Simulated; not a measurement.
# GdSe2: parallel and opposed starts, part 2 of 2

Aim: find out whether GdSe2 carries moments, and which collinear order costs least.

Plane-wave spin-polarised DFT; first run at PBEsol with U = 6 eV on Gd f; each input names its own settings.

So far, largest site moment (μB): step 2 (run 1 (ferro ++)) 7.03; step 3 (order 2, typed as antiferro q=(1/2,1/2,0) +−+−) 7.03; step 4 (start 3: antiferro +−) 7.03; step 5 (order 4, typed as antiferro q=(0,1/2,0) +−+−) 7.04.

In doubt: couplings from runs with rigid moments are approximate, which bears on exchange couplings and what follows from them.

### Step 6. Start 5: antiferro q=(0,0,1/2) +−+−

Level of this step: PBEsol with U = 6 eV on Gd f; plane-wave spin-polarised DFT, collinear, default PAW files, self-consistent single point.

The cell is doubled to 12 atoms to hold this order.

This run holds the same structure in another cell (b 8.181 → 4.091 Å, c 8.395 → 16.791 Å).

File input.yaml:

```yaml
crystal:
  lattice:
    - [4.09072184, 0.0, 0.0]
    - [0.0, 4.09072184, 0.0]
    - [0.0, 0.0, 16.7907497]
  atoms:
    - { symbol: Gd, position: [0.0, 0.5, 0.36302696], spin: 7.0 }
    - { symbol: Gd, position: [0.0, 0.5, 0.86302696], spin: -7.0 }
    - { symbol: Gd, position: [0.5, 0.0, 0.13697304], spin: 7.0 }
    - { symbol: Gd, position: [0.5, 0.0, 0.63697304], spin: -7.0 }
    - { symbol: Se, position: [0.0, 0.0, 0.0] }
    - { symbol: Se, position: [0.0, 0.0, 0.5] }
    - { symbol: Se, position: [0.5, 0.5, 0.0] }
    - { symbol: Se, position: [0.5, 0.5, 0.5] }
    - { symbol: Se, position: [0.0, 0.5, 0.18431458] }
    - { symbol: Se, position: [0.0, 0.5, 0.68431458] }
    - { symbol: Se, position: [0.5, 0.0, 0.31568542] }
    - { symbol: Se, position: [0.5, 0.0, 0.81568542] }
magnetization:
  spin_polarized: true
kpoints:
  mp_grid: { grid: [8, 8, 2] }
hamiltonian:
  xc: pbesol
  hubbard:
    sites: [{ species: Gd, l: f, u_eff: 6.0 }]
    projectors: ortho-atomic
scf:
  occupations: { method: fermi_dirac, width: 0.05 }
  lower_state_search: "off"
checkpoint:
  write: ground.run
  compress: false
  write_wavefunctions: false
  write_every: 100000
```

Launch:

```sh
dft run input.yaml --threads 4 --pin off --max-ram 8192MiB --backend cpu --events-out ev --progress --plain --runs-dir out
```

Numbers of over 12 decimals in the logs are rounded to 6 here.

Output:

```text
[...]
Crystal: 12 atoms, lattice volume = 280.976 Å³
Basis set: ecut = 420 eV, 5481 PW (Γ)
Bands: 137, of which v1, the nominal top of the filled ones, is band 100 counted from 1 (99 counted from 0)
Symmetry: 16 space group operations
[...]
k-points: 30 of 128
[...]
Starting moments: Σ|m| = 28 μB on 4 of 12 sites
[...]
Free energy (F): -80324.330144 eV
[...]
Internal energy: -80324.313635 eV  (E = F + TS)
E sigma→0 (E₀):  -80324.321889 eV
Entropy (-TS):   -0.016509 eV (-1.376 meV/atom)
Fermi energy:    12.311924 eV
[...]
Occupation matrices written to <dir>
[key lines of the parts left out:]
SCF converged after 22 iterations
Magnetization: 0.0000 μB (100.0000 up, 100.0000 down)
```

Run time: 48 s. Hardware: 4 threads of Arm Neoverse V1, shared host; peak memory 2.4 GiB.

The run ends antiferromagnetic, with moments up to 7.03 μB, 0.321 meV an atom above the first run in free energy.

### Step 7. Order 6, typed as antiferro q=(0,0,1/2) +−−+

This order needs a doubled cell of 12 atoms.

Edit input.yaml of step 6 so:

```diff
@@ -8,4 +8,4 @@
     - { symbol: Gd, position: [0.0, 0.5, 0.86302696], spin: -7.0 }
-    - { symbol: Gd, position: [0.5, 0.0, 0.13697304], spin: 7.0 }
-    - { symbol: Gd, position: [0.5, 0.0, 0.63697304], spin: -7.0 }
+    - { symbol: Gd, position: [0.5, 0.0, 0.13697304], spin: -7.0 }
+    - { symbol: Gd, position: [0.5, 0.0, 0.63697304], spin: 7.0 }
     - { symbol: Se, position: [0.0, 0.0, 0.0] }
```

Output:

```text
[...]
Crystal: 12 atoms, lattice volume = 280.976 Å³
Basis set: ecut = 420 eV, 5481 PW (Γ)
Bands: 137, of which v1, the nominal top of the filled ones, is band 100 counted from 1 (99 counted from 0)
Symmetry: 16 space group operations
[...]
k-points: 30 of 128
[...]
Starting moments: Σ|m| = 28 μB on 4 of 12 sites
[...]
Free energy (F): -80324.335234 eV
[...]
Internal energy: -80324.319280 eV  (E = F + TS)
E sigma→0 (E₀):  -80324.327257 eV
Entropy (-TS):   -0.015953 eV (-1.329 meV/atom)
Fermi energy:    12.307491 eV
[...]
Occupation matrices written to <dir>
[key lines of the parts left out:]
SCF converged after 22 iterations
Magnetization: 0.0000 μB (100.0000 up, 100.0000 down)
```

The job ended after 49 s (4 threads; peak memory 2.4 GiB).

The run ends antiferromagnetic, with moments up to 7.03 μB, 0.104 meV an atom below the first run in free energy.

### Step 8. Ranking

Lowest of the starts tried; no proof of the ground state. Ranking, by row:

```
                 typed order        final state  order kept  energy over the lowest (meV an atom)  energy (meV a magnetic atom)  largest moment (μB)  net moment (μB a cell)  atoms
  antiferro q=(0,1/2,0) +-+-  antiferromagnetic         yes                                     0                             0                7.042                       0     12
  antiferro q=(0,0,1/2) +--+  antiferromagnetic         yes                                 0.572                         1.716                7.034                       0     12
                    ferro ++      ferromagnetic         yes                                 0.676                         2.027                7.032                   14.01      6
antiferro q=(1/2,1/2,0) +-+-  antiferromagnetic         yes                                 0.867                         2.602                7.033                       0     12
  antiferro q=(0,0,1/2) +-+-  antiferromagnetic         yes                                 0.996                         2.988                7.032                       0     12
                antiferro +-  antiferromagnetic         yes                                 1.074                         3.223                7.033                       0      6
```

### Step 9. Check by the couplings

Couplings from a run on the lowest state (rigid moments), the nearest shells, then any above a tenth of the largest J:

```
 pair  distance (Å)  mean J (meV)  range within the shell (meV)
Gd–Gd          4.09       -0.0444                         0.017
Gd–Gd          4.77       -0.0179                             0
Gd–Gd          5.43        0.0263                             0
Gd–Gd          5.79        -0.316                             0
Gd–Gd          7.50      -0.00719                             0
Gd–Gd          7.94        0.0284                             0
Gd–Gd          8.18        0.0123                             0
Gd–Gd          8.40        0.0130                             0
```

With E = −Σ J e·e over ordered pairs, summed pair by pair out to 11.57 Å, the orders cost (meV a magnetic atom):

```
                 typed order  self-consistent  from the couplings
  antiferro q=(0,1/2,0) +-+-              0.0                 0.0
  antiferro q=(0,0,1/2) +--+              1.7                 2.0
                    ferro ++              2.0                 2.5
antiferro q=(1/2,1/2,0) +-+-              2.6                 2.3
  antiferro q=(0,0,1/2) +-+-              3.0                 3.4
                antiferro +-              3.2                 3.1
```

### Step 10. Summary of results

| Property | Result |
| --- | --- |
| lowest state found | antiferromagnetic (typed antiferro q=(0,1/2,0) +−+−) |
| largest site moment in that state | 7.04 μB |
| net moment a cell in that state | 0 μB |
| next state | antiferromagnetic, 1.72 meV a magnetic atom higher |

Of the runs that finished, the antiferromagnetic state from the start «antiferro q=(0,1/2,0) +−+−» lies lowest, with moments up to 7.04 μB, 1.7 meV a magnetic atom below the next, another antiferromagnetic state. The two lowest states lie so close that the mesh, the functional or spin–orbit coupling could swap them. The moments on Gd change by no more than 1 % between the orders, so they keep their size. The couplings rank the orders otherwise than the self-consistent runs; why was not tested.

**Limits.** Only free energies at a smearing of 0.05 eV are compared; with states at the Fermi level the differences shift at zero width. Only 6 distinct end states were reached, which is no proof of the ground state: further patterns and wavevectors are not in the ranking. The cell is a computed entry of a database, at its computed volume; whether it is the phase that this substance takes at low temperature was not checked, so the results belong to this structure alone. The program's own search for lower states was off in the run that this rests on. The 4f shell is half filled, so it carries no orbital moment to first order.

[Logs and program files are shortened in this print: banners, set-up blocks, solver, clock and traceback lines can be left out without a mark of their own.]

[Logs are printed without paths, hosts, clocks, repeated set-up lines and the standing remarks that a program may print on its own settings, such as how far it seeks lower states.]

[Hosts, paths, dates, database ids (printed as entryN), source tags and the programs' standing remarks are cut or masked in the printed files.]

[Where a cell is said to come from a database of computed structures, the database is the Materials Project.]
